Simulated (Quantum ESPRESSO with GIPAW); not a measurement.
# 7Li shielding of Li2O under strain

GIPAW runs (PBEsol, plane-wave PAW from pslibrary 1.0.0 recipes, cutoffs 55 and 330 Ry, one 6×6×6 mesh for all shielding runs; Quantum ESPRESSO with GIPAW, a patched development version; no spin-orbit coupling, no macroscopic shape term) on Li2O, space group R-3m before straining. The cell below is strained along the z axis of the cell given, with the other two held, and the atoms are relaxed in pw.x at each strain, zero included.

```
O Li
1.0
     1.81200    1.04616    2.65667
    -1.81200    1.04616    2.65667
     0.00000   -2.09232    2.65667
O Li
1 2
Direct
  0.00000 0.00000 0.00000
  0.75319 0.75319 0.75319
  0.24681 0.24681 0.24681
```

The cell is an entry of the Crystallography Open Database; it need not be the form that is stable at ambient conditions.

The bonds are those of Li (atom 2; LiO4). One row is withheld.

```
strain (%)  mean bond (Å)  σ_iso O (ppm)  σ_iso Li (ppm)  span Li (ppm)
      -1.5         2.1343         175.32          78.904           3.92
    -1.125         2.1367              ?               ?              ?
     -0.75         2.1391         175.52          78.983           3.82
         0         2.1440         175.71          79.066           3.57
    +0.375         2.1465         175.76          79.107           3.46
     +0.75         2.1489         175.81          79.147           3.34
      +1.5         2.1539         175.87          79.226           3.13
```

**Task.** Fit σ_iso of Li against strain, judge whether a straight line is enough, and predict the withheld row at -1.125 %.

1. With n = 6: Σx = 0.375, Σy = 474.433, Σx² = 5.7656, Σxy = 30.2711.

2. Slope b = (nΣxy − ΣxΣy)/(nΣx² − (Σx)²) = 0.108 ppm per %, intercept a = (Σy − bΣx)/n = 79.065 ppm.

3. Residuals (run less line), in the order of the table: +0.000, -0.002, +0.001, +0.001, +0.001, -0.001 ppm. They show no clear bend at this precision, so the line is kept.

4. At -1.125 % (inside the fitted range) the line gives 78.944 ppm.

5. The run gives:

```
strain (%)  mean bond (Å)  σ_iso O (ppm)  σ_iso Li (ppm)  span Li (ppm)
    -1.125         2.1367         175.43          78.943           3.88
```

Prediction less run: the line misses by +0.001 ppm. Stretching by 1 % shields Li by about 0.11 ppm, or 0.17 ppm for 0.01 Å of mean bond length. The shift moves the opposite way, scaled by the slope of a reference line. Over the table σ of O goes from 175.319 to 175.866 ppm. Zero strain is the database's lattice with relaxed atoms, not this functional's rest cell, and neither cutoff nor mesh was tested for the slopes. The omitted shape term, common to all sites, changes with strain too. This build of gipaw.x prints that it is not audited and that its numbers are no references by themselves. The relaxations ran on cheaper settings and stop at small residual forces, which adds noise that small residuals can't be told from. 7Li is quadrupolar, so a real line also moves with the field gradient, which is not computed here. pw.x warned of eigenvalues not converged in some cycles of these runs, which then met the threshold.

Wall times in the study that this comes from, which may hold more runs than are used here (PBEsol, Li2O, 3 atoms, k-mesh 6×6×6, cutoff 55 Ry), all on 4 MPI ranks of Arm Neoverse V2, shared host:

| program | run | runs | wall time |
| --- | --- | --- | --- |
| Quantum ESPRESSO's pw.x | SCF | 7 | 5.8 to 7.5 s each |
| Quantum ESPRESSO's gipaw.x | NMR shieldings | 7 | 26 to 35 s each |

Each time is that of one step. Some steps read the files of earlier runs, which need not all be listed here.

[Banner, clock, file and message-heading lines were taken out of the pw.x and gipaw.x logs.]

[Logs are printed without paths, hosts, clocks, repeated set-up lines and the standing remarks that a program may print on its own settings, such as how far it seeks lower states.]

[Hosts, paths, dates, database ids (printed as entryN), source tags and the programs' standing remarks are cut or masked in the printed files.]

[This study's Quantum ESPRESSO runs used a patched development version (8.0dev).]
